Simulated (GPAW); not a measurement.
# Cost against accuracy in the optics of BaO, part 2 of 2

How far do the settings move the optical read-outs of BaO? The cell comes from an older database entry, whose edges can differ from later determinations, mostly by under a per cent.

GPAW 26.7.0; DFT, LDA, plane-wave PAW (GPAW data sets), scalar-relativistic, RPA, optical limit.

So far. Step 7 (Broadening, 0.5 eV): ε∞ goes from 4.18 to 4.16 and the main peak goes from 7.70 to 7.74 eV, at about the same cost with the bands' step included (this step alone took 15 s, against 15 s). Step 8 (Fewer bands): ε∞ goes from 4.18 to 4.08 and the main peak hardly moves (7.700 to 7.705 eV), at about the same cost with the bands' step included (this step alone took 8.2 s, against 15 s).

The database entry behind the starting cell differs from later determinations by our own check (about 0.7 % short), so it need not match the best structure at ambient conditions.

## Step 9: Coarser mesh, 8×8×8

A change of the response mesh tests the sum over the zone.

This step: DFT, LDA, plane-wave PAW (GPAW data sets), scalar-relativistic, bands at fixed density (GPAW 26.7.0).

File nscf.py:

```python
from ase.dft.bandgap import bandgap
from gpaw import GPAW, FermiDirac

calc = GPAW('gs.gpw').fixed_density(kpts={'size': (8, 8, 8), 'gamma': True}, nbands=36, convergence={'bands': 30},
                                    occupations=FermiDirac(0.001), txt='nscf.txt')
print('gap (eV)', bandgap(calc, output=None)[0])
print('direct gap (eV)', bandgap(calc, direct=True, output=None)[0])
print('top band over the Fermi level (eV)', min(calc.get_eigenvalues(kpt=k)[29] for k in range(len(calc.get_ibz_k_points()))) - calc.get_fermi_level())
calc.write('full.gpw', mode='all')
```

The run is started by

```console
$ OMP_NUM_THREADS=1 python nscf.py
```

Numbers of over 12 decimals in the logs are rounded to 6 here.

The program printed:

```text
Diagonalizing LCAO Hamiltonian
Converting LCAO to pw mode
convergence criteria:
- Maximum integral of absolute [eigenst]ate change: 4e-08 eV^2 / valence electron
maximum number of iterations: 150

SCF iterations
|iter     |      energy | eigst |  dens |
|iter:   1||             | +3.43 |       |
|iter:   2||             | +1.92 |       |
|iter:   3||             | +0.22 |       |
[...]
|iter:   8||             | -5.51 |       |
|iter:   9||             | -6.73 |       |
|iter:  10||             | -7.45c|       |
SCF steps: 10
  __  _  _
 | _ |_)|_||  |
 |__||  | ||/\| - 26.7.0

Versions:
  Python: 3.12.14
  ASE:    3.29.0
  Numpy:  2.5.5
  Scipy:  1.18.1
  Libxc:  7.0.0

Input parameters:
  mode=PW(ecut=500.0),
  convergence={'bands': 30},
  gpts=array([21, 21, 21]),
  kpts=MonkhorstPack(size=(8, 8, 8), gamma=True),
  maxiter=150,
  nbands=36,
  occupations=Occupations(name='fermi-dirac', width=0.001, fixmagmom=False),
  parallel={},
  xc=XC(name='LDA')

--- standard output ---
gap (eV) 1.777239
direct gap (eV) 1.777239
top band over the Fermi level (eV) 27.065359
```

The job ended after 20 s (1 thread of Arm Neoverse V2, shared host; peak memory 0.16 GiB).

Against step 3 (now k-mesh 8×8×8), the gap on the k-mesh stays at 1.78 eV.

## Step 10: Dielectric function on the coarser mesh, 8×8×8

The spectrum is a sum over the zone, so the mesh is the first thing to converge.

This step: DFT, LDA, plane-wave PAW (GPAW data sets), scalar-relativistic, RPA, optical limit (GPAW 26.7.0).

File df.py:

```python
from gpaw.response.df import DielectricFunction

df = DielectricFunction('full.gpw', frequencies={'type': 'nonlinear', 'domega0': 0.03, 'omega2': 8},
                        ecut=80,
                        eta=0.1,
                        nbands=30,
                        txt='df.txt')
for direction in ['x']:
    df.get_dielectric_function(xc='RPA', direction=direction, filename=f'df_{direction}.csv')
```

The run is started by

```console
$ OMP_NUM_THREADS=1 python df.py
```

The program printed:

```text
Using integrator: PointIntegrator
NonLinearFrequencyDescriptor(from 0.000 to 58.991 eV, 486 points)
Nonperiodic BCs:  [False False False]
Using integrator: PointIntegrator
NonLinearFrequencyDescriptor(from 0.000 to 58.991 eV, 486 points)
Nonperiodic BCs:  [False False False]

Calculating chi0 body with:
    Ground state adapter containing:
    Number of spins: 1
    Number of kpoints: 512
    Number of irreducible kpoints: 29
    Number of completely occupied states: 8
    Number of partially occupied states: 8

    Linear response parametrization:
    q_c: [0.0, 0.0, 0.0]
[...]
Calculating chi0 optical extensions with:
    Ground state adapter containing:
    Number of spins: 1
    Number of kpoints: 512
    Number of irreducible kpoints: 29
    Number of completely occupied states: 8
    Number of partially occupied states: 8

    Linear response parametrization:
    Number of frequency points: 486
    Planewave cutoff: 80.0
    Number of bands: 30
    Number of planewaves: 65
    Broadening (eta): 0.1
Integrating chi0 head and wings.

Symmetries of q_c:
    Direct symmetries (Uq -> q): 48
    Indirect symmetries (TUq -> q): 0
In total 48 allowed symmetries.

29 groups of equivalent kpoints. 94.3359375% reduction.

Integral kind: spectral function wings
```

The job ended after 4.8 s (1 thread; peak memory 0.3 GiB).

This step gave:

| Quantity | Value |
| --- | --- |
| electronic dielectric constant ε∞, mean over x, y and z (by symmetry where fewer were run) | 4.189 |

The sum runs over mesh points 0.25 Å⁻¹ apart with no interpolation, so peaks are partly noise of the mesh and static values carry its error.

The Im ε has structure finer than the step of the table below, so its rows give means over 1 eV, whole bins alone (the curve runs from 0 to 25.0 eV). Peaks (eV: height): base run 6.4: 4.55, 7.7: 6.00, 21.8: 2.96; dielectric function on the coarser mesh, 8×8×8 5.6: 3.62, 6.6: 5.14, 7.7: 8.07, 8.2: 5.80, 8.9: 3.96, 9.5: 4.18, 22.0: 2.66.

The runs together. The Im ε by photon energy; means over each step:

| photon energy (eV) | base run | dielectric function on the coarser mesh, 8×8×8 |
| --- | --- | --- |
| 1 | 0.0257 | 0.0271 |
| 2 | 0.371 | 0.359 |
| 3 | 0.899 | 0.992 |
| 4 | 1.25 | 1.12 |
| 5 | 2.02 | 2.00 |
| 6 | 3.38 | 3.30 |
| 7 | 4.26 | 4.29 |
| 8 | 5.10 | 5.35 |
| 9 | 3.62 | 3.48 |
| 10 | 2.15 | 2.22 |
| 11 | 1.000 | 0.925 |
| 12 | 1.25 | 1.34 |
| 13 | 1.33 | 1.28 |
| 14 | 1.25 | 1.28 |
| 15 | 1.52 | 1.40 |
| 16 | 1.42 | 1.52 |
| 17 | 1.42 | 1.38 |
| 18 | 1.25 | 1.21 |
| 19 | 1.46 | 1.45 |
| 20 | 1.36 | 1.45 |
| 21 | 1.75 | 1.80 |
| 22 | 2.54 | 2.38 |
| 23 | 1.39 | 1.52 |
| 24 | 0.974 | 0.905 |

ε∞ hardly moves (4.185 to 4.189), in 22 % of the base run's time with the bands' step included (this step alone took 4.8 s, against 15 s).

## Step 11: Runs side by side

Missteps, static runs and runs along another axis are left out of this table.

Times include the step that made the bands; memory is that of the last step alone.

Times are for 1 thread of Arm Neoverse V2, shared host. The series side by side:

| no. | run | electronic dielectric constant ε∞, mean over x, y and z (by symmetry where fewer were run) | time | memory (GiB) |
| --- | --- | --- | --- | --- |
| 1 | dielectric function, RPA | 4.185 | 1.9 min | 0.32 |
| 2 | bootstrap kernel with scissors of 1.5 eV | 4.358 | 1.9 min | 0.32 |
| 3 | broadening, 0.5 eV | 4.162 | 1.9 min | 0.32 |
| 4 | fewer bands | 4.084 | 1.8 min | 0.31 |
| 5 | dielectric function on the coarser mesh, 8×8×8 (k not converged) | 4.189 | 25 s | 0.3 |

## Step 12: What came out

* electronic dielectric constant ε∞, mean over x, y and z (by symmetry where fewer were run) (RPA): 4.18
* main peak of Im epsilon, first axis: 7.70 eV

In words: ε∞, missteps apart, moves most in “bootstrap kernel with scissors of 1.5 eV” (+4 %) and “fewer bands” (-2 %). It changes by under 1 % in “broadening, 0.5 eV” and “dielectric function on the coarser mesh, 8×8×8”. On the mesh the gap is 1.78 eV and the least direct gap 1.78 eV. Across the runs of step 11 the electronic dielectric constant ε∞, mean over x, y and z (by symmetry where fewer were run) runs from 4.08 (fewer bands) to 4.36 (bootstrap kernel with scissors of 1.5 eV), while the wall time spans a factor of 4.6. In the base spectrum excitons and phonon-assisted transitions are missing; LDA gaps are as a rule too small, which pulls the onset down and ε∞ up. Long-range and bootstrap kernels model the attraction of electron and hole only roughly. Spin-orbit coupling is left out although heavy atoms are present. The sum runs over mesh points, so small or evenly spaced maxima can still be ripples of the mesh. In this version of GPAW the matrix elements of the optical limit are incomplete, which can lower ε − 1 by up to a tenth where first-row anions or d states rule, and shift it by more in d metals.

[Machine, clock and banner lines and Python warnings are left out of the logs.]

[Logs are printed without paths, hosts, clocks, repeated set-up lines and the standing remarks that a program may print on its own settings, such as how far it seeks lower states.]

[Hosts, paths, dates, database ids (printed as entryN), source tags and the programs' standing remarks are cut or masked in the printed files.]
